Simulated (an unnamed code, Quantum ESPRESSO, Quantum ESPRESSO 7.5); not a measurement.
# Mo(110) under a row of overlayers

Which overlayers raise and which lower the work function of Mo(110), and does electronegativity predict it?

Calculated with Quantum ESPRESSO 7.5; plane-wave DFT, PBE, GBRV ultrasoft pseudopotentials (geometry by the unnamed code with PAW datasets; geometry under PBE).

**Measured values to reproduce.**

For Mo (clean (110) face), “Anisotropic work function of elemental crystals” (2019, arxiv:1902.07811) quotes earlier work: work function (clean (110) face) 4.95 eV.

## Step 1: The structure

The cell holds 5 atoms: 5 Mo. Its edges and angles: a = 2.728 Å, b = 2.728 Å, c = 24.910 Å, α = 90.0°, β = 90.0°, γ = 70.5°. It derives from Mo. Vacuum lies along c.

This is the clean slab. Each overlayer is one atom a surface cell, set on the long-bridge site and held there by symmetry.

## Step 2: Relaxation with the unnamed code, clean face

A relaxation in the unnamed code fixes the structure of this slab for the runs on it.

File input.yaml:

```yaml
crystal:
  lattice:
    - [2.2273863607, -1.575, 0.0]
    - [2.2273863607, 1.575, 0.0]
    - [0.0, 0.0, 24.909545443]
  atoms:
    - { symbol: Mo, position: [0.0, 0.0, 0.3211620227] }
    - { symbol: Mo, position: [0.5, 0.5, 0.4105810114] }
    - { symbol: Mo, position: [0.0, 0.0, 0.5] }
    - { symbol: Mo, position: [0.5, 0.5, 0.5894189886] }
    - { symbol: Mo, position: [0.0, 0.0, 0.6788379773] }
kpoints:
  mp_grid: { grid: [10, 10, 1] }
hamiltonian:
  xc: pbe
scf:
  occupations: { method: fermi_dirac, width: 0.1 }
  convergence: { dr2_threshold: 1.0e-08 }
efield:
  axis: 3
  dipole_correction: true
  ramp_position: 0.97
  ramp_width: 0.04
relax:
  f_tol: 0.01
  constraints: [{ sites: [0, 1, 2] }]
output:
  write_potential: true
  write_density: true
  volumetric_format: npy
```

The run is started by

```
$ dft run input.yaml --threads 4 --pin off --max-ram 8192MiB --backend cpu --events-out ev --progress --plain --runs-dir out
```

Numbers of over 12 decimals in the logs are rounded to 6 here.

Log:

```text
Engine: dft, aarch64-unknown-linux-gnu
Pseudopotentials: kind: paw
Pseudopotential: Mo, paw, valence charge 14, recommended cutoff 420 eV (normal), Mo.paw
Functional definition: PBE
  parameter kappa = 0.804
  parameter beta = 0.066725
  exchange = pbe_x(kappa = kappa, mu = beta*pi^2/3)
  correlation = pbe_c(beta = beta)
Crystal: 5 atoms, lattice volume = 174.772 Å³
Basis set: ecut = 420 eV, 3465 PW (Γ), exchange–correlation on 40×40×360 points (8 copies of the dense FFT grid, shifted against one another)
Bands: 42, of which v1, the nominal top of the filled ones, is band 35 counted from 1 (34 counted from 0)
Symmetry: 4 space group operations
k-points: 31 of 100
Non-local potential: Mo, projectors of the file, l = 0: 3, l = 1: 2, l = 2: 2, l = 3: 1
PAW form: soft (Blöchl's): semilocal exchange-correlation on the pseudo side does not see the compensation charge
PAW one-centre angular grid: Mo, 590 points (default); XC on 64 Gauss nodes
Initial density: superposition of atomic densities (neutral atoms: chi_scale 0, normalization atom), corrected by the library's trained network
Initial wavefunctions: pseudopotential atomic-orbital guess
Functional: x = pbe(κ = 0.804, μ = 0.219515), c = pbe(β = 0.066725)
SCF iter   1: F=—  HF=-24777.648033 eV  |F-HF|=—  |Δ(HF+E_count)|=         —  Δρ=3.84e-3  dr2=1.55e-1  ethr=1.77e-3  p=0.001 e·Å  D=6.04e-4 V/Å  ΔV_dip=-0.02 eV  dr2_dipole=9.54e-4  V_vac-E_F(+/−)=4.85/4.87 eV  ⟨swp⟩=9.0  Hψ=13549  notcnv=0  defer=4
efield: sawtooth ramp at fractional position 0.9700 (set: `efield.ramp_position`, or a place that a band, a saddle search or an elastic batch's reference lends), width 0.0400; the density the first Hamiltonian is built on has a dipole p = 0.001 e·Å; the dipole correction subtracts the counter field D = 6.04e-4 V/Å, which shifts the + side's vacuum level by -0.02 eV against the − side's; the planar-averaged density in the ramp window peaks in size at 4.8e-5 e/Å³
automatic band count: the SCF goes on with 49 bands, as 42 were too few: the levels above may hold too much charge
preconditioner: auto → LDOS  [metal: Δε(μ)=0.036 eV  Ē_g=5.046 eV  σ=0.100 eV  W_gap=0.09  n_scr=18 (ndim 8)  ℏωp=15.4 eV  f_vac=0.486  D(μ)=4.87/eV (n_scr^D=16)  β→1.0]
SCF iter   2: F=—  HF=-24777.645816 eV  |F-HF|=—  |Δ(HF+E_count)|=   2.22e-3  Δρ=1.71e-3  dr2=1.63e-2  ethr=2.21e-4  p=0.000 e·Å  D=1.29e-5 V/Å  ΔV_dip=-0.00 eV  dr2_dipole=2.16e-6  V_vac-E_F(+/−)=4.67/4.68 eV  ⟨swp⟩=1.9  Hψ=2065  notcnv=0  defer=12
SCF iter   3: F=—  HF=-24777.643630 eV  |F-HF|=—  |Δ(HF+E_count)|=   2.19e-3  Δρ=5.00e-4  dr2=1.54e-3  ethr=2.33e-5  p=0.000 e·Å  D=5.05e-5 V/Å  ΔV_dip=-0.00 eV  dr2_dipole=1.73e-6  V_vac-E_F(+/−)=4.70/4.70 eV  ⟨swp⟩=2.4  Hψ=2361  notcnv=0  defer=12
SCF iter   4: F=—  HF=-24777.643438 eV  |F-HF|=—  |Δ(HF+E_count)|=   1.92e-4  Δρ=1.13e-4  dr2=3.26e-5  ethr=2.19e-6  p=0.000 e·Å  D=2.42e-5 V/Å  ΔV_dip=-0.00 eV  dr2_dipole=2.92e-7  V_vac-E_F(+/−)=4.68/4.68 eV  ⟨swp⟩=2.4  Hψ=2163  notcnv=0  defer=12
SCF iter   5: F=—  HF=-24777.643451 eV  |F-HF|=—  |Δ(HF+E_count)|=   1.29e-5  Δρ=3.91e-5  dr2=7.96e-6  ethr=4.66e-8  p=0.000 e·Å  D=1.01e-5 V/Å  ΔV_dip=-0.00 eV  dr2_dipole=1.22e-8  V_vac-E_F(+/−)=4.67/4.67 eV  ⟨swp⟩=3.1  Hψ=2630  notcnv=0  defer=12
SCF iter   6: F=—  HF=-24777.643540 eV  |F-HF|=—  |Δ(HF+E_count)|=   8.89e-5  Δρ=1.85e-5  dr2=1.61e-6  ethr=1.14e-8  p=0.000 e·Å  D=4.40e-6 V/Å  ΔV_dip=-0.00 eV  dr2_dipole=6.43e-10  V_vac-E_F(+/−)=4.67/4.67 eV  ⟨swp⟩=2.1  Hψ=1881  notcnv=0  defer=12
SCF iter   7: F=—  HF=-24777.643540 eV  |F-HF|=—  |Δ(HF+E_count)|=   3.34e-7  Δρ=4.44e-6  dr2=1.06e-7  ethr=2.29e-9  p=0.000 e·Å  D=1.69e-6 V/Å  ΔV_dip=-0.00 eV  dr2_dipole=1.82e-10  V_vac-E_F(+/−)=4.67/4.67 eV  ⟨swp⟩=2.1  Hψ=1902  notcnv=0  defer=11
SCF iter   8: F=-24777.643540 eV  HF=-24777.643540 eV  |F-HF|=1.96e-9  |Δ(HF+E_count)|=   3.98e-8  Δρ=1.42e-6  dr2=5.62e-9  ethr=1.43e-11  p=0.000 e·Å  D=1.26e-6 V/Å  ΔV_dip=-0.00 eV  dr2_dipole=1.64e-11  V_vac-E_F(+/−)=4.67/4.67 eV  ⟨swp⟩=10.9  Hψ=10534  notcnv=0
SCF 1 converged in 8 iterations: F = -24777.643540 eV  dr2 = 5.62e-9
  greatest PAW one-centre occupation: 0.998 electrons in one spin orbital (limit 2), on the Mo atom at site 0 (counted from 0), in its partial waves of l = 0
relax step   1: F+E_penalty+E_count = -24777.64354019 eV  Δ(F+E_penalty+E_count) = +0.000e0 eV  max|allowed force component| = 6.287e-1 eV/Å  Δτ_max = 0.0000 Å  (8 SCF iters, accepted)
Bands: 49, of which v1, the nominal top of the filled ones, is band 35 counted from 1 (34 counted from 0)
Initial density: handed on by an earlier stage of this run
Initial wavefunctions: those handed on with the density
iter 1 solved again at ethr=4.22e-4 eV; its pass at ethr=3.10e-3 eV (dr2=2.96e-1 eV) is discarded
SCF iter   1: F=—  HF=-24777.661442 eV  |F-HF|=—  |Δ(HF+E_count)|=         —  Δρ=8.12e-3  dr2=3.36e-1  ethr=4.22e-4  p=-0.000 e·Å  D=-1.03e-6 V/Å  ΔV_dip=0.00 eV  dr2_dipole=5.33e-3  V_vac-E_F(+/−)=4.69/4.69 eV  ⟨swp⟩=1.5  Hψ=5325  notcnv=0  defer=20
efield: sawtooth ramp at fractional position 0.9700 (set: `efield.ramp_position`, or a place that a band, a saddle search or an elastic batch's reference lends), width 0.0400; the density the first Hamiltonian is built on has a dipole p = -0.000 e·Å; the dipole correction subtracts the counter field D = -1.03e-6 V/Å, which shifts the + side's vacuum level by +0.00 eV against the − side's; the planar-averaged density in the ramp window peaks in size at 2.8e-6 e/Å³
eigensolver tolerance schedule calibrated: the retry pair's looser diagonalisation under-reported the residual by θ = 0.12 (0.14/decade); ethr = c·dr2/N_el runs at the constant in force after the calibration composes with the one it found (an armed cap, an earlier calibration), c = 5.1e-2
preconditioner: auto → LDOS  [metal: Δε(μ)=0.073 eV  Ē_g=5.120 eV  σ=0.100 eV  W_gap=0.18  n_scr=18 (ndim 8)  ℏωp=15.4 eV  f_vac=0.490  D(μ)=4.52/eV (n_scr^D=16)  β→1.0]
SCF iter   2: F=—  HF=-24777.646693 eV  |F-HF|=—  |Δ(HF+E_count)|=   1.47e-2  Δρ=3.53e-3  dr2=7.62e-2  ethr=2.45e-4  p=0.008 e·Å  D=8.56e-3 V/Å  ΔV_dip=-0.21 eV  dr2_dipole=1.88e-5  V_vac-E_F(+/−)=4.44/4.65 eV  ⟨swp⟩=2.4  Hψ=2441  notcnv=0  defer=20
SCF iter   3: F=—  HF=-24777.639554 eV  |F-HF|=—  |Δ(HF+E_count)|=   7.14e-3  Δρ=1.62e-3  dr2=1.51e-2  ethr=5.56e-5  p=0.006 e·Å  D=6.21e-3 V/Å  ΔV_dip=-0.15 eV  dr2_dipole=1.27e-4  V_vac-E_F(+/−)=4.50/4.66 eV  ⟨swp⟩=2.9  Hψ=3098  notcnv=0  defer=20
[...]
SCF iter   4: F=—  HF=-24777.666169 eV  |F-HF|=—  |Δ(HF+E_count)|=   7.39e-4  Δρ=1.83e-4  dr2=1.94e-4  ethr=5.42e-6  p=0.005 e·Å  D=5.51e-3 V/Å  ΔV_dip=-0.14 eV  dr2_dipole=9.99e-5  V_vac-E_F(+/−)=4.52/4.66 eV  ⟨swp⟩=2.8  Hψ=2380  notcnv=0  defer=20
SCF iter   5: F=—  HF=-24777.666200 eV  |F-HF|=—  |Δ(HF+E_count)|=   3.08e-5  Δρ=7.12e-5  dr2=2.31e-5  ethr=2.77e-7  p=0.005 e·Å  D=5.10e-3 V/Å  ΔV_dip=-0.13 eV  dr2_dipole=6.66e-7  V_vac-E_F(+/−)=4.53/4.66 eV  ⟨swp⟩=2.4  Hψ=2168  notcnv=0  defer=20
SCF iter   6: F=—  HF=-24777.666206 eV  |F-HF|=—  |Δ(HF+E_count)|=   6.01e-6  Δρ=2.44e-5  dr2=4.11e-6  ethr=3.31e-8  p=0.005 e·Å  D=5.02e-3 V/Å  ΔV_dip=-0.13 eV  dr2_dipole=1.12e-6  V_vac-E_F(+/−)=4.53/4.66 eV  ⟨swp⟩=2.1  Hψ=1977  notcnv=0  defer=20
SCF iter   7: F=—  HF=-24777.666289 eV  |F-HF|=—  |Δ(HF+E_count)|=   8.26e-5  Δρ=1.31e-5  dr2=9.10e-7  ethr=5.88e-9  p=0.005 e·Å  D=4.99e-3 V/Å  ΔV_dip=-0.12 eV  dr2_dipole=9.06e-8  V_vac-E_F(+/−)=4.53/4.66 eV  ⟨swp⟩=2.1  Hψ=2022  notcnv=0  defer=20
SCF iter   8: F=—  HF=-24777.666289 eV  |F-HF|=—  |Δ(HF+E_count)|=   1.32e-7  Δρ=2.28e-6  dr2=1.22e-8  ethr=1.30e-9  p=0.005 e·Å  D=4.95e-3 V/Å  ΔV_dip=-0.12 eV  dr2_dipole=1.82e-9  V_vac-E_F(+/−)=4.54/4.66 eV  ⟨swp⟩=2.3  Hψ=2148  notcnv=0  defer=20
SCF iter   9: F=-24777.666289 eV  HF=-24777.666289 eV  |F-HF|=2.49e-9  |Δ(HF+E_count)|=   1.28e-8  Δρ=7.47e-7  dr2=1.17e-9  ethr=1.43e-11  p=0.005 e·Å  D=4.94e-3 V/Å  ΔV_dip=-0.12 eV  dr2_dipole=1.73e-10  V_vac-E_F(+/−)=4.54/4.66 eV  ⟨swp⟩=10.0  Hψ=9971  notcnv=0
SCF 3 converged in 9 iterations: F = -24777.666289 eV  dr2 = 1.17e-9
relax step   3: F+E_penalty+E_count = -24777.66628891 eV  Δ(F+E_penalty+E_count) = -2.275e-2 eV  max|allowed force component| = 1.098e-1 eV/Å  Δτ_max = 0.0607 Å  (9 SCF iters, accepted)
SCF iter   1: F=—  HF=-24777.666843 eV  |F-HF|=—  |Δ(HF+E_count)|=         —  Δρ=5.42e-4  dr2=2.10e-3  ethr=1.93e-5  p=0.005 e·Å  D=4.94e-3 V/Å  ΔV_dip=-0.12 eV  dr2_dipole=4.01e-4  V_vac-E_F(+/−)=4.53/4.66 eV  ⟨swp⟩=2.1  Hψ=2691  notcnv=0  defer=20
efield: sawtooth ramp at fractional position 0.9700 (set: `efield.ramp_position`, or a place that a band, a saddle search or an elastic batch's reference lends), width 0.0400; the density the first Hamiltonian is built on has a dipole p = 0.005 e·Å; the dipole correction subtracts the counter field D = 4.94e-3 V/Å, which shifts the + side's vacuum level by -0.12 eV against the − side's; the planar-averaged density in the ramp window peaks in size at 2.8e-6 e/Å³
preconditioner: auto → LDOS  [metal: Δε(μ)=0.038 eV  Ē_g=5.068 eV  σ=0.100 eV  W_gap=0.09  n_scr=18 (ndim 8)  ℏωp=15.4 eV  f_vac=0.489  D(μ)=4.67/eV (n_scr^D=16)  β→1.0]
SCF iter   2: F=—  HF=-24777.666760 eV  |F-HF|=—  |Δ(HF+E_count)|=   8.31e-5  Δρ=2.25e-4  dr2=2.81e-4  ethr=3.01e-6  p=0.004 e·Å  D=4.43e-3 V/Å  ΔV_dip=-0.11 eV  dr2_dipole=1.64e-6  V_vac-E_F(+/−)=4.55/4.66 eV  ⟨swp⟩=2.0  Hψ=2121  notcnv=0  defer=20
SCF iter   3: F=—  HF=-24777.666749 eV  |F-HF|=—  |Δ(HF+E_count)|=   1.08e-5  Δρ=1.23e-4  dr2=8.92e-5  ethr=4.01e-7  p=0.004 e·Å  D=4.56e-3 V/Å  ΔV_dip=-0.11 eV  dr2_dipole=2.87e-7  V_vac-E_F(+/−)=4.55/4.66 eV  ⟨swp⟩=2.9  Hψ=2892  notcnv=0  defer=20
SCF iter   4: F=—  HF=-24777.666733 eV  |F-HF|=—  |Δ(HF+E_count)|=   1.59e-5  Δρ=2.73e-5  dr2=4.22e-6  ethr=1.27e-7  p=0.004 e·Å  D=4.47e-3 V/Å  ΔV_dip=-0.11 eV  dr2_dipole=6.74e-9  V_vac-E_F(+/−)=4.55/4.66 eV  ⟨swp⟩=2.0  Hψ=2001  notcnv=0  defer=20
SCF iter   5: F=—  HF=-24777.666818 eV  |F-HF|=—  |Δ(HF+E_count)|=   8.41e-5  Δρ=7.22e-6  dr2=3.01e-7  ethr=6.03e-9  p=0.004 e·Å  D=4.42e-3 V/Å  ΔV_dip=-0.11 eV  dr2_dipole=1.56e-10  V_vac-E_F(+/−)=4.55/4.66 eV  ⟨swp⟩=2.3  Hψ=2324  notcnv=0  defer=20
SCF iter   6: F=—  HF=-24777.666818 eV  |F-HF|=—  |Δ(HF+E_count)|=   3.51e-8  Δρ=2.84e-6  dr2=4.99e-8  ethr=4.30e-10  p=0.004 e·Å  D=4.39e-3 V/Å  ΔV_dip=-0.11 eV  dr2_dipole=5.35e-10  V_vac-E_F(+/−)=4.55/4.66 eV  ⟨swp⟩=2.3  Hψ=2275  notcnv=0  defer=20
SCF iter   7: F=-24777.666818 eV  HF=-24777.666818 eV  |F-HF|=4.61e-9  |Δ(HF+E_count)|=   6.82e-9  Δρ=1.07e-6  dr2=3.11e-9  ethr=1.43e-11  p=0.004 e·Å  D=4.38e-3 V/Å  ΔV_dip=-0.11 eV  dr2_dipole=5.92e-11  V_vac-E_F(+/−)=4.55/4.66 eV  ⟨swp⟩=10.5  Hψ=10070  notcnv=0
SCF 4 converged in 7 iterations: F = -24777.666818 eV  dr2 = 3.11e-9
relax step   4: F+E_penalty+E_count = -24777.66681758 eV  Δ(F+E_penalty+E_count) = -5.287e-4 eV  max|allowed force component| = 2.859e-3 eV/Å  Δτ_max = 0.0066 Å  (7 SCF iters, accepted)
NSCF: frozen V_eff on 31 k-points
the band table was solved once a step of the walk had ended and its energy, with any forces and stress, was formed, with the checks that follow a solve (7209 applications of the Hamiltonian). They found nothing against the state; the energy, forces and stress were not computed again (output.eigenvalues in the input reference)
WARN: The output density's exchange-correlation potential varies sharply where the density is thin. Do not read a vacuum level from v_tot or v_xc, or from such a field of the output density. On a cell that repeats whose density bears no net charge and no dipole along the vacuum's axis use v_es (v_loc + v_h of the components); under efield.dipole_correction with no amplitude use v_es + v_field, which holds any externa [...]
SCF converged after 7 iterations
Free energy (F): -24777.666818 eV
Harris-Foulkes:  -24777.666818 eV  (|F-HF|=4.61e-9)
Internal energy: -24777.512466 eV  (E = F + TS)
E sigma→0 (E₀):  -24777.589642 eV
Entropy (-TS):   -0.154352 eV (-30.870 meV/atom)
Fermi energy:    6.989808 eV
Dipole field:    D = 0.004367 V/Å  (p = 0.004218 e·Å, saw-weighted, corrected)
Work function:   Φ+ = 4.5514 eV   Φ− = 4.6602 eV
Levels:          The Fermi level and band energies are counted from a zero that moves with the ramp; work functions are not
--- Per-component energies (eV) ---
  E_band       = -1255.740326
  E_kinetic    = 2200.029876
  E_local      = -86223.628439  (includes V_loc(G=0)·N_el)
  E_nonlocal   = 715.782875
  E_hartree    = 41956.463855
  E_xc         = -914.180733
  E_vxc        = -1140.578484  (∫ρ·V_xc dr)
  E_paw        = -16006.623038  (= ΣΔE_a)
  E_vpaw       = -720.205860  (= ΣTr[D̂ρ^β])
  E_aug_tail   = 0.000213  (compensation charges beyond the density's cutoff)
  E_efield     = 0.000009  (sawtooth field / dipole correction)
  E_vefield    = -0.074350  (∫n·V_field dr)
  E_ewald      = 33494.642917
  E_smearing   = -0.154352  (= −TS)
  E_closure    = 0.000000  (closes the sum)
  Σ components = -24777.666818   (vs F -24777.666818, Δ=0.00e0)
--- Forces (eV/Å), atoms counted from 1 ---
  atom   1  Mo     0.00000000     0.00000000     0.51374043
  atom   2  Mo     0.00000000    -0.00000000    -0.64640865
  atom   3  Mo     0.00000000     0.00000000     0.13379332
  atom   4  Mo     0.00000000    -0.00000000    -0.00285925
  atom   5  Mo     0.00000000     0.00000000     0.00171537
  max |Σ_I F_I| component: 1.88e-5 eV/Å
--- Band table (eV; the first three rows and the last of 31) ---
  k-point 0: bands = [... 31 lower, 5.5621, 5.6829, 5.8933, 6.1246, 6.7742, 7.3749, 8.0691, 8.2137, ... 10 higher]
  k-point 1: bands = [... 31 lower, 5.4353, 5.6602, 5.8557, 6.2474, 6.7591, 7.2149, 7.3609, 7.9298, ... 10 higher]
  k-point 2: bands = [... 31 lower, 5.1888, 5.4031, 5.8736, 6.0600, 6.8278, 7.0530, 7.8515, 7.9144, ... 10 higher]
  k-point 30: bands = [... 31 lower, 6.5216, 7.4967, 7.6265, 7.7726, 8.3583, 8.4980, 8.7624, 9.4814, ... 10 higher]
--- Relaxed structure (4 steps of the walk, 3 accepted, 0 SCFs on fresh bases) ---
  F+E_penalty+E_count = -24777.66681758 eV   max|allowed force component| = 2.859e-3 eV/Å
  atoms:
    - { symbol: Mo, position: [0.0, 0.0, 0.321162] }
    - { symbol: Mo, position: [0.500000, 0.500000, 0.410581] }
    - { symbol: Mo, position: [0.0, 0.0, 0.500000] }
    - { symbol: Mo, position: [0.500000, 0.500000, 0.590519] }
    - { symbol: Mo, position: [9.943958081981428e-19, -9.943958081981428e-19, 0.676573] }
```

Run time: 20 s. Hardware: 4 threads of Arm Neoverse V2, shared host; peak memory 0.59 GiB.

Relaxation path:

```
step  energy less that of the first step (eV)  largest force component (eV/Å)
   1                                   0.0000                          0.6287
   2                                   0.0070                          0.7584
   3                                  -0.0227                          0.1098
   4                                  -0.0233                          0.0029
```

Relaxation step 2 was tried and not accepted.

Forces are held to the 4 operations that the run works with; a distortion that breaks them can't arise in this run.

The atoms that moved most (Å):

```
atom     dx     dy      dz  length
 Mo5  0.000  0.000  -0.056   0.056
 Mo4  0.000  0.000   0.027   0.027
```

Final coordinates:

```xyz
5
Lattice="2.2274 -1.5750 0.0000 2.2274 1.5750 0.0000 0.0000 0.0000 24.9095" Properties=species:S:1:pos:R:3
Mo    0.0000    0.0000    8.0000
Mo    2.2274    0.0000   10.2274
Mo    0.0000    0.0000   12.4548
Mo    2.2274    0.0000   14.7096
Mo    0.0000    0.0000   16.8531
```

The relaxation lowers the energy by 5 meV an atom. Held were the atoms numbered 1, 2 and 3; the forces quoted are those on the free ones.

This step gave:

* free energy: -24777.6668 eV
* energy at zero smearing: -24777.5896 eV
* smearing term TS: 0.1544 eV
* Fermi energy: 6.990 eV
* symmetry operations: 4
* work function of the upper face: 4.551 eV
* work function of the lower face: 4.660 eV
* dipole along the normal: 0.004218 e·Å

(Continued in part 2 of 7.)

[Logs are printed without paths, hosts, clocks, repeated set-up lines and the standing remarks that a program may print on its own settings, such as how far it seeks lower states.]

[Hosts, paths, dates, database ids (printed as entryN), source tags and the programs' standing remarks are cut or masked in the printed files.]

[Maps of the electrostatic potential energy from the unnamed code leave out the sawtooth potential of an applied field or a dipole correction, so their vacuum need not be flat; planar profiles and work functions include it.]
